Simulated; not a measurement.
# Fe2CoO4: which magnetic order is lowest

Aim: find out whether Fe2CoO4 carries moments, and which collinear order costs least.

Program: an electronic-structure code. Level of theory: PBEsol with U = 3.5 eV on Co d and U = 4.5 eV on Fe d; plane-wave spin-polarised DFT, collinear, default PAW files, self-consistent single point. Results are calculated unless marked as measured.

Most raw output is cut from this account.

In doubt: warnings of the run leave room for a lower electronic state (step 2), so energies may not be the lowest and differences between runs may mislead.

### Step 1. The structure

The structure is cubic, space group Fd-3m (No. 227). The conventional cell has a = 8.446 Å, b = 8.446 Å, c = 8.446 Å, α = 90.00°, β = 90.00°, γ = 90.00°. Nearest to Fe lie 6 O at 2.04 Å. Nearest to Co lie 4 O at 1.96 Å. Nearest to O lie 1 Co at 1.96 Å and 3 Fe at 2.04 Å. Farther neighbours and most contacts between anions are not listed.

### Step 2. Start 1: ferro ++++++

The density is converged from the given moments; the state reached depends on that start.

All moments start parallel, the simplest order.

input.yaml reads:

```yaml
crystal:
  lattice:
    - [0.0, 4.22318801, 4.22318801]
    - [4.22318801, 0.0, 4.22318801]
    - [4.22318801, 4.22318801, 0.0]
  atoms:
    - { symbol: Fe, position: [0.625, 0.625, 0.125], spin: 4.0 }
    - { symbol: Fe, position: [0.625, 0.125, 0.625], spin: 4.0 }
    - { symbol: Fe, position: [0.125, 0.625, 0.625], spin: 4.0 }
    - { symbol: Fe, position: [0.625, 0.625, 0.625], spin: 4.0 }
    - { symbol: Co, position: [0.25, 0.25, 0.25], spin: 3.0 }
    - { symbol: Co, position: [0.0, 0.0, 0.0], spin: 3.0 }
    - { symbol: O, position: [0.8657776, 0.8657776, 0.4026672] }
    - { symbol: O, position: [0.8657776, 0.4026672, 0.8657776] }
    - { symbol: O, position: [0.4026672, 0.8657776, 0.8657776] }
    - { symbol: O, position: [0.8657776, 0.8657776, 0.8657776] }
    - { symbol: O, position: [0.3842224, 0.3842224, 0.8473328] }
    - { symbol: O, position: [0.3842224, 0.8473328, 0.3842224] }
    - { symbol: O, position: [0.8473328, 0.3842224, 0.3842224] }
    - { symbol: O, position: [0.3842224, 0.3842224, 0.3842224] }
magnetization:
  spin_polarized: true
kpoints:
  mp_grid: { grid: [6, 6, 6] }
hamiltonian:
  xc: pbesol
  hubbard:
    sites:
      - { species: Co, l: d, u_eff: 3.5 }
      - { species: Fe, l: d, u_eff: 4.5 }
    projectors: ortho-atomic
scf:
  occupations: { method: fermi_dirac, width: 0.1 }
checkpoint:
  write: ground.run
  compress: false
  write_wavefunctions: false
  write_every: 100000
```

Launch:

```console
> dft run input.yaml --threads 4 --pin off --max-ram 15360MiB --backend cpu --events-out ev --progress --plain --runs-dir out
```

It took 35 s on 4 threads of Arm Neoverse V1, shared host; peak memory 2 GiB.

Site moment by atom:

```csv
atom,site moment (μB)
Fe1,3.96
Fe2,3.96
Fe3,3.96
Fe4,3.96
Co5,2.52
Co6,2.52
O7,0.34
O8,0.34
O9,0.34
O10,0.34
O11,0.34
O12,0.34
O13,0.34
O14,0.34
```

The run ends ferromagnetic, with moments up to 3.96 μB.

### Step 3. Start 2: antiferro ++−−+−

Now an order with opposed moments, at the same cutoff and smearing.

To compare like with like, the orbital state of the lowest run so far is carried over.

input.yaml reads:

```yaml
crystal:
  lattice:
    - [0.0, 4.22318801, 4.22318801]
    - [4.22318801, 0.0, 4.22318801]
    - [4.22318801, 4.22318801, 0.0]
  atoms:
    - { symbol: Fe, position: [0.625, 0.625, 0.125], spin: 4.0 }
    - { symbol: Fe, position: [0.625, 0.125, 0.625], spin: 4.0 }
    - { symbol: Fe, position: [0.125, 0.625, 0.625], spin: -4.0 }
    - { symbol: Fe, position: [0.625, 0.625, 0.625], spin: -4.0 }
    - { symbol: Co, position: [0.25, 0.25, 0.25], spin: 3.0 }
    - { symbol: Co, position: [0.0, 0.0, 0.0], spin: -3.0 }
    - { symbol: O, position: [0.8657776, 0.8657776, 0.4026672] }
    - { symbol: O, position: [0.8657776, 0.4026672, 0.8657776] }
    - { symbol: O, position: [0.4026672, 0.8657776, 0.8657776] }
    - { symbol: O, position: [0.8657776, 0.8657776, 0.8657776] }
    - { symbol: O, position: [0.3842224, 0.3842224, 0.8473328] }
    - { symbol: O, position: [0.3842224, 0.8473328, 0.3842224] }
    - { symbol: O, position: [0.8473328, 0.3842224, 0.3842224] }
    - { symbol: O, position: [0.3842224, 0.3842224, 0.3842224] }
magnetization:
  spin_polarized: true
kpoints:
  mp_grid: { grid: [6, 6, 6] }
hamiltonian:
  xc: pbesol
  hubbard:
    occupation_matrices:
      a0_more:
        matrix:
          - [0.996, 0.0001, 0.0001, 0.0, -0.0001]
          - [0.0001, 0.998, 0.0, 0.0001, 0.0]
          - [0.0001, 0.0, 0.998, -0.0001, 0.0]
          - [0.0, 0.0001, -0.0001, 0.996, 0.0]
          - [-0.0001, 0.0, 0.0, 0.0, 0.998]
      a0_less:
        matrix:
          - [0.3276, 0.0021, 0.0021, 0.0, -0.0042]
          - [0.0021, 0.0792, -0.0048, 0.0037, -0.0048]
          - [0.0021, -0.0048, 0.0792, -0.0037, -0.0048]
          - [0.0, 0.0037, -0.0037, 0.3276, 0.0]
          - [-0.0042, -0.0048, -0.0048, 0.0, 0.0792]
      a1_more:
        matrix:
          - [0.996, -0.0001, 0.0001, 0.0, 0.0001]
          - [-0.0001, 0.998, 0.0, -0.0001, 0.0]
          - [0.0001, 0.0, 0.998, -0.0001, 0.0]
          - [0.0, -0.0001, -0.0001, 0.996, 0.0]
          - [0.0001, 0.0, 0.0, 0.0, 0.998]
      a1_less:
        matrix:
          - [0.3276, -0.0021, 0.0021, 0.0, 0.0042]
          - [-0.0021, 0.0792, 0.0048, -0.0037, -0.0048]
          - [0.0021, 0.0048, 0.0792, -0.0037, 0.0048]
          - [0.0, -0.0037, -0.0037, 0.3276, 0.0]
          - [0.0042, -0.0048, 0.0048, 0.0, 0.0792]
      a2_more:
        matrix:
          - [0.996, 0.0001, -0.0001, 0.0, 0.0001]
          - [0.0001, 0.998, 0.0, 0.0001, 0.0]
          - [-0.0001, 0.0, 0.998, 0.0001, 0.0]
          - [0.0, 0.0001, 0.0001, 0.996, 0.0]
          - [0.0001, 0.0, 0.0, 0.0, 0.998]
      a2_less:
        matrix:
          - [0.3276, 0.0021, -0.0021, 0.0, 0.0042]
          - [0.0021, 0.0792, 0.0048, 0.0037, 0.0048]
          - [-0.0021, 0.0048, 0.0792, 0.0037, -0.0048]
          - [0.0, 0.0037, 0.0037, 0.3276, 0.0]
          - [0.0042, 0.0048, -0.0048, 0.0, 0.0792]
      a3_more:
        matrix:
          - [0.996, -0.0001, -0.0001, 0.0, -0.0001]
          - [-0.0001, 0.998, 0.0, -0.0001, 0.0]
          - [-0.0001, 0.0, 0.998, 0.0001, 0.0]
          - [0.0, -0.0001, 0.0001, 0.996, 0.0]
          - [-0.0001, 0.0, 0.0, 0.0, 0.998]
      a3_less:
        matrix:
          - [0.3276, -0.0021, -0.0021, 0.0, -0.0042]
          - [-0.0021, 0.0792, -0.0048, -0.0037, 0.0048]
          - [-0.0021, -0.0048, 0.0792, 0.0037, 0.0048]
          - [0.0, -0.0037, 0.0037, 0.3276, 0.0]
          - [-0.0042, 0.0048, 0.0048, 0.0, 0.0792]
      a4_more:
        matrix:
          - [0.998, 0.0, 0.0, 0.0, 0.0]
          - [0.0, 0.9948, 0.0, 0.0, 0.0]
          - [0.0, 0.0, 0.9948, 0.0, 0.0]
          - [0.0, 0.0, 0.0, 0.998, 0.0]
          - [0.0, 0.0, 0.0, 0.0, 0.9948]
      a4_less:
        matrix:
          - [0.9772, 0.0, 0.0, 0.0, 0.0]
          - [0.0, 0.1092, 0.0, 0.0, 0.0]
          - [0.0, 0.0, 0.1092, 0.0, 0.0]
          - [0.0, 0.0, 0.0, 0.9772, 0.0]
          - [0.0, 0.0, 0.0, 0.0, 0.1092]
      a5_more:
        matrix:
          - [0.998, 0.0, 0.0, 0.0, 0.0]
          - [0.0, 0.9948, 0.0, 0.0, 0.0]
          - [0.0, 0.0, 0.9948, 0.0, 0.0]
          - [0.0, 0.0, 0.0, 0.998, 0.0]
          - [0.0, 0.0, 0.0, 0.0, 0.9948]
      a5_less:
        matrix:
          - [0.9772, 0.0, 0.0, 0.0, 0.0]
          - [0.0, 0.1092, 0.0, 0.0, 0.0]
          - [0.0, 0.0, 0.1092, 0.0, 0.0]
          - [0.0, 0.0, 0.0, 0.9772, 0.0]
          - [0.0, 0.0, 0.0, 0.0, 0.1092]
    sites:
      - { site: 0, l: d, u_eff: 4.5, starting_ns: [{ spin: up, occupation_matrix: a0_more }, { spin: down, occupation_matrix: a0_less }] }
      - { site: 1, l: d, u_eff: 4.5, starting_ns: [{ spin: up, occupation_matrix: a1_more }, { spin: down, occupation_matrix: a1_less }] }
      - { site: 2, l: d, u_eff: 4.5, starting_ns: [{ spin: up, occupation_matrix: a2_less }, { spin: down, occupation_matrix: a2_more }] }
      - { site: 3, l: d, u_eff: 4.5, starting_ns: [{ spin: up, occupation_matrix: a3_less }, { spin: down, occupation_matrix: a3_more }] }
      - { site: 4, l: d, u_eff: 3.5, starting_ns: [{ spin: up, occupation_matrix: a4_more }, { spin: down, occupation_matrix: a4_less }] }
      - { site: 5, l: d, u_eff: 3.5, starting_ns: [{ spin: up, occupation_matrix: a5_less }, { spin: down, occupation_matrix: a5_more }] }
    projectors: ortho-atomic
scf:
  occupations: { method: fermi_dirac, width: 0.1 }
  lower_state_search: "off"
checkpoint:
  write: ground.run
  compress: false
  write_wavefunctions: false
  write_every: 100000
```

It took 1.7 min on 4 threads; peak memory 1.9 GiB; 6.8 min of CPU time.

Site moment by atom:

```csv
atom,site moment (μB)
Fe1,3.91
Fe2,3.91
Fe3,-3.91
Fe4,-3.91
Co5,2.43
Co6,-2.43
O7,-0.13
O8,-0.13
O9,0.05
O10,0.05
O11,-0.05
O12,-0.05
O13,0.13
O14,0.13
```

The run ends antiferromagnetic, with moments up to 3.91 μB, 33.6 meV an atom below the first run in free energy.

### Step 4. Run 3 (ferri +++++−)

A self-consistent run from these starting moments shows which magnetic state they lead to.

To compare like with like, the orbital state of the lowest run so far is carried over.

input.yaml reads:

```yaml
crystal:
  lattice:
    - [0.0, 4.22318801, 4.22318801]
    - [4.22318801, 0.0, 4.22318801]
    - [4.22318801, 4.22318801, 0.0]
  atoms:
    - { symbol: Fe, position: [0.625, 0.625, 0.125], spin: 4.0 }
    - { symbol: Fe, position: [0.625, 0.125, 0.625], spin: 4.0 }
    - { symbol: Fe, position: [0.125, 0.625, 0.625], spin: 4.0 }
    - { symbol: Fe, position: [0.625, 0.625, 0.625], spin: 4.0 }
    - { symbol: Co, position: [0.25, 0.25, 0.25], spin: 3.0 }
    - { symbol: Co, position: [0.0, 0.0, 0.0], spin: -3.0 }
    - { symbol: O, position: [0.8657776, 0.8657776, 0.4026672] }
    - { symbol: O, position: [0.8657776, 0.4026672, 0.8657776] }
    - { symbol: O, position: [0.4026672, 0.8657776, 0.8657776] }
    - { symbol: O, position: [0.8657776, 0.8657776, 0.8657776] }
    - { symbol: O, position: [0.3842224, 0.3842224, 0.8473328] }
    - { symbol: O, position: [0.3842224, 0.8473328, 0.3842224] }
    - { symbol: O, position: [0.8473328, 0.3842224, 0.3842224] }
    - { symbol: O, position: [0.3842224, 0.3842224, 0.3842224] }
magnetization:
  spin_polarized: true
kpoints:
  mp_grid: { grid: [6, 6, 6] }
hamiltonian:
  xc: pbesol
  hubbard:
    occupation_matrices:
      a0_more:
        matrix:
          - [0.9933, 0.0005, 0.0001, -0.0004, -0.001]
          - [0.0005, 0.9977, 0.0, 0.0008, 0.0]
          - [0.0001, 0.0, 0.998, -0.0001, 0.0]
          - [-0.0004, 0.0008, -0.0001, 0.9938, 0.0]
          - [-0.001, 0.0, 0.0, 0.0, 0.9977]
      a0_less:
        matrix:
          - [0.3284, 0.0011, 0.0044, 0.006, -0.0048]
          - [0.0011, 0.0944, -0.0023, 0.0049, -0.0035]
          - [0.0044, -0.0023, 0.0823, -0.0076, -0.0023]
          - [0.006, 0.0049, -0.0076, 0.3215, 0.0015]
          - [-0.0048, -0.0035, -0.0023, 0.0015, 0.0944]
      a1_more:
        matrix:
          - [0.9933, -0.0005, 0.0001, -0.0004, 0.001]
          - [-0.0005, 0.9977, 0.0, -0.0008, 0.0]
          - [0.0001, 0.0, 0.998, -0.0001, 0.0]
          - [-0.0004, -0.0008, -0.0001, 0.9938, 0.0]
          - [0.001, 0.0, 0.0, 0.0, 0.9977]
      a1_less:
        matrix:
          - [0.3284, -0.0011, 0.0044, 0.006, 0.0048]
          - [-0.0011, 0.0944, 0.0023, -0.0049, -0.0035]
          - [0.0044, 0.0023, 0.0823, -0.0076, 0.0023]
          - [0.006, -0.0049, -0.0076, 0.3215, -0.0015]
          - [0.0048, -0.0035, 0.0023, -0.0015, 0.0944]
      a2_more:
        matrix:
          - [0.9933, 0.0005, -0.0001, -0.0004, 0.001]
          - [0.0005, 0.9977, 0.0, 0.0008, 0.0]
          - [-0.0001, 0.0, 0.998, 0.0001, 0.0]
          - [-0.0004, 0.0008, 0.0001, 0.9938, 0.0]
          - [0.001, 0.0, 0.0, 0.0, 0.9977]
      a2_less:
        matrix:
          - [0.3284, 0.0011, -0.0044, 0.006, 0.0048]
          - [0.0011, 0.0944, 0.0023, 0.0049, 0.0035]
          - [-0.0044, 0.0023, 0.0823, 0.0076, -0.0023]
          - [0.006, 0.0049, 0.0076, 0.3215, -0.0015]
          - [0.0048, 0.0035, -0.0023, -0.0015, 0.0944]
      a3_more:
        matrix:
          - [0.9933, -0.0005, -0.0001, -0.0004, -0.001]
          - [-0.0005, 0.9977, 0.0, -0.0008, 0.0]
          - [-0.0001, 0.0, 0.998, 0.0001, 0.0]
          - [-0.0004, -0.0008, 0.0001, 0.9938, 0.0]
          - [-0.001, 0.0, 0.0, 0.0, 0.9977]
      a3_less:
        matrix:
          - [0.3284, -0.0011, -0.0044, 0.006, -0.0048]
          - [-0.0011, 0.0944, -0.0023, -0.0049, 0.0035]
          - [-0.0044, -0.0023, 0.0823, 0.0076, 0.0023]
          - [0.006, -0.0049, 0.0076, 0.3215, 0.0015]
          - [-0.0048, 0.0035, 0.0023, 0.0015, 0.0944]
      a4_more:
        matrix:
          - [0.9947, 0.0, 0.0006, 0.0, 0.0]
          - [0.0, 0.9891, 0.0, 0.0, -0.001]
          - [0.0006, 0.0, 0.9891, -0.001, 0.0]
          - [0.0, 0.0, -0.001, 0.9947, 0.0]
          - [0.0, -0.001, 0.0, 0.0, 0.9891]
      a4_less:
        matrix:
          - [0.9858, 0.0, 0.0112, 0.0003, 0.0]
          - [0.0, 0.1228, 0.0, 0.0, 0.0022]
          - [0.0112, 0.0, 0.1242, -0.0194, 0.0]
          - [0.0003, 0.0, -0.0194, 0.9855, 0.0]
          - [0.0, 0.0022, 0.0, 0.0, 0.1228]
      a5_more:
        matrix:
          - [0.9947, 0.0, -0.0006, 0.0, 0.0]
          - [0.0, 0.9891, 0.0, 0.0, 0.001]
          - [-0.0006, 0.0, 0.9891, 0.001, 0.0]
          - [0.0, 0.0, 0.001, 0.9947, 0.0]
          - [0.0, 0.001, 0.0, 0.0, 0.9891]
      a5_less:
        matrix:
          - [0.9858, 0.0, -0.0112, 0.0003, 0.0]
          - [0.0, 0.1228, 0.0, 0.0, -0.0022]
          - [-0.0112, 0.0, 0.1242, 0.0194, 0.0]
          - [0.0003, 0.0, 0.0194, 0.9855, 0.0]
          - [0.0, -0.0022, 0.0, 0.0, 0.1228]
    sites:
      - { site: 0, l: d, u_eff: 4.5, starting_ns: [{ spin: up, occupation_matrix: a0_more }, { spin: down, occupation_matrix: a0_less }] }
      - { site: 1, l: d, u_eff: 4.5, starting_ns: [{ spin: up, occupation_matrix: a1_more }, { spin: down, occupation_matrix: a1_less }] }
      - { site: 2, l: d, u_eff: 4.5, starting_ns: [{ spin: up, occupation_matrix: a2_more }, { spin: down, occupation_matrix: a2_less }] }
      - { site: 3, l: d, u_eff: 4.5, starting_ns: [{ spin: up, occupation_matrix: a3_more }, { spin: down, occupation_matrix: a3_less }] }
      - { site: 4, l: d, u_eff: 3.5, starting_ns: [{ spin: up, occupation_matrix: a4_more }, { spin: down, occupation_matrix: a4_less }] }
      - { site: 5, l: d, u_eff: 3.5, starting_ns: [{ spin: up, occupation_matrix: a5_less }, { spin: down, occupation_matrix: a5_more }] }
    projectors: ortho-atomic
scf:
  occupations: { method: fermi_dirac, width: 0.1 }
  lower_state_search: "off"
checkpoint:
  write: ground.run
  compress: false
  write_wavefunctions: false
  write_every: 100000
```

Wall time 2 min (4 threads); peak memory 1.9 GiB.

Site moment by atom:

```csv
atom,site moment (μB)
Fe1,3.94
Fe2,3.94
Fe3,3.94
Fe4,3.94
Co5,2.52
Co6,-2.34
O7,0.25
O8,0.25
O9,0.25
O10,0.25
O11,0.34
O12,0.34
O13,0.34
O14,0.34
```

The run ends ferrimagnetic, with moments up to 3.94 μB, 27.8 meV an atom below the first run in free energy.

### Step 5. Start 4: ferri +++−++

To compare like with like, the orbital state of the lowest run so far is carried over.

Edit input.yaml of step 4 so:

```diff
@@ -9,5 +9,5 @@
     - { symbol: Fe, position: [0.125, 0.625, 0.625], spin: 4.0 }
-    - { symbol: Fe, position: [0.625, 0.625, 0.625], spin: 4.0 }
+    - { symbol: Fe, position: [0.625, 0.625, 0.625], spin: -4.0 }
     - { symbol: Co, position: [0.25, 0.25, 0.25], spin: 3.0 }
-    - { symbol: Co, position: [0.0, 0.0, 0.0], spin: -3.0 }
+    - { symbol: Co, position: [0.0, 0.0, 0.0], spin: 3.0 }
     - { symbol: O, position: [0.8657776, 0.8657776, 0.4026672] }
@@ -116,5 +116,5 @@
       - { site: 2, l: d, u_eff: 4.5, starting_ns: [{ spin: up, occupation_matrix: a2_more }, { spin: down, occupation_matrix: a2_less }] }
-      - { site: 3, l: d, u_eff: 4.5, starting_ns: [{ spin: up, occupation_matrix: a3_more }, { spin: down, occupation_matrix: a3_less }] }
+      - { site: 3, l: d, u_eff: 4.5, starting_ns: [{ spin: up, occupation_matrix: a3_less }, { spin: down, occupation_matrix: a3_more }] }
       - { site: 4, l: d, u_eff: 3.5, starting_ns: [{ spin: up, occupation_matrix: a4_more }, { spin: down, occupation_matrix: a4_less }] }
-      - { site: 5, l: d, u_eff: 3.5, starting_ns: [{ spin: up, occupation_matrix: a5_less }, { spin: down, occupation_matrix: a5_more }] }
+      - { site: 5, l: d, u_eff: 3.5, starting_ns: [{ spin: up, occupation_matrix: a5_more }, { spin: down, occupation_matrix: a5_less }] }
     projectors: ortho-atomic
```

It took 3.5 min on 4 threads; peak memory 2.7 GiB.

The run ends ferrimagnetic, with moments up to 3.94 μB, 17.9 meV an atom below the first run in free energy.

### Step 6. Run 5 (ferri ++−−++)

To compare like with like, the orbital state of the lowest run so far is carried over.

Edit input.yaml of step 5 so:

```diff
@@ -8,3 +8,3 @@
     - { symbol: Fe, position: [0.625, 0.125, 0.625], spin: 4.0 }
-    - { symbol: Fe, position: [0.125, 0.625, 0.625], spin: 4.0 }
+    - { symbol: Fe, position: [0.125, 0.625, 0.625], spin: -4.0 }
     - { symbol: Fe, position: [0.625, 0.625, 0.625], spin: -4.0 }
@@ -115,3 +115,3 @@
       - { site: 1, l: d, u_eff: 4.5, starting_ns: [{ spin: up, occupation_matrix: a1_more }, { spin: down, occupation_matrix: a1_less }] }
-      - { site: 2, l: d, u_eff: 4.5, starting_ns: [{ spin: up, occupation_matrix: a2_more }, { spin: down, occupation_matrix: a2_less }] }
+      - { site: 2, l: d, u_eff: 4.5, starting_ns: [{ spin: up, occupation_matrix: a2_less }, { spin: down, occupation_matrix: a2_more }] }
       - { site: 3, l: d, u_eff: 4.5, starting_ns: [{ spin: up, occupation_matrix: a3_less }, { spin: down, occupation_matrix: a3_more }] }
```

Run time: 1.8 min. Hardware: 4 threads; peak memory 1.9 GiB; 7.2 min of CPU time.

The run ends ferrimagnetic, with moments up to 3.93 μB, 32.9 meV an atom below the first run in free energy.

### Step 7. Order 6, typed as ferro ++++++

An open shell under U can end in several orbital states, so this order is run again from the occupation matrices of the lowest run so far.

Edit input.yaml of step 6 so:

```diff
@@ -8,4 +8,4 @@
     - { symbol: Fe, position: [0.625, 0.125, 0.625], spin: 4.0 }
-    - { symbol: Fe, position: [0.125, 0.625, 0.625], spin: -4.0 }
-    - { symbol: Fe, position: [0.625, 0.625, 0.625], spin: -4.0 }
+    - { symbol: Fe, position: [0.125, 0.625, 0.625], spin: 4.0 }
+    - { symbol: Fe, position: [0.625, 0.625, 0.625], spin: 4.0 }
     - { symbol: Co, position: [0.25, 0.25, 0.25], spin: 3.0 }
@@ -115,4 +115,4 @@
       - { site: 1, l: d, u_eff: 4.5, starting_ns: [{ spin: up, occupation_matrix: a1_more }, { spin: down, occupation_matrix: a1_less }] }
-      - { site: 2, l: d, u_eff: 4.5, starting_ns: [{ spin: up, occupation_matrix: a2_less }, { spin: down, occupation_matrix: a2_more }] }
-      - { site: 3, l: d, u_eff: 4.5, starting_ns: [{ spin: up, occupation_matrix: a3_less }, { spin: down, occupation_matrix: a3_more }] }
+      - { site: 2, l: d, u_eff: 4.5, starting_ns: [{ spin: up, occupation_matrix: a2_more }, { spin: down, occupation_matrix: a2_less }] }
+      - { site: 3, l: d, u_eff: 4.5, starting_ns: [{ spin: up, occupation_matrix: a3_more }, { spin: down, occupation_matrix: a3_less }] }
       - { site: 4, l: d, u_eff: 3.5, starting_ns: [{ spin: up, occupation_matrix: a4_more }, { spin: down, occupation_matrix: a4_less }] }
```

Wall time 71 s (4 threads); peak memory 1.4 GiB.

The run ends ferromagnetic, with moments up to 3.96 μB.

It ends on the same state as the earlier run of this order.

### Step 8. The states side by side

Lowest of the starts tried; no proof of the ground state. Ranking, by row:

```csv
typed order,final state,order kept,energy over the lowest (meV an atom),energy (meV a magnetic atom),largest moment (μB),net moment (μB a cell),atoms
antiferro ++--+-,antiferromagnetic,yes,0,0,3.914,0,14
ferri ++--++,ferrimagnetic,yes,0.755,1.762,3.931,6,14
ferri +++++-,ferrimagnetic,yes,5.857,13.67,3.936,20,14
ferri +++-++,ferrimagnetic,yes,15.74,36.72,3.943,16,14
ferro ++++++,ferromagnetic,yes,33.61,78.43,3.955,26,14
```

### Step 9. Results

```yaml
lowest_state_found: antiferromagnetic (typed antiferro ++−−+−)
largest_site_moment_in_that_state: 3.91 μB
net_moment_a_cell_in_that_state: 0 μB
next_state: ferrimagnetic, 1.76 meV a magnetic atom higher
```

Of the runs that finished, the antiferromagnetic state from the start «antiferro ++−−+−» lies lowest, with moments up to 3.91 μB, 1.8 meV a magnetic atom below the next, a ferrimagnetic state. The two lowest states lie so close that the mesh, the functional or spin–orbit coupling could swap them.

To bear in mind: Only 5 distinct collinear end states were compared; further patterns, canted and longer-period orders are not in the ranking. The cell is a computed entry of a database, at its computed volume; whether it is the phase that this substance takes at low temperature was not checked, so the results belong to this structure alone. The program's own search for lower states was off in the run that this rests on.

[Logs and program files are shortened in this print: banners, set-up blocks, solver, clock and traceback lines can be left out without a mark of their own.]

[Logs are printed without paths, hosts, clocks, repeated set-up lines and the standing remarks that a program may print on its own settings, such as how far it seeks lower states.]

[Hosts, paths, dates, database ids (printed as entryN), source tags and the programs' standing remarks are cut or masked in the printed files.]

[Where a cell is said to come from a database of computed structures, the database is the Materials Project.]
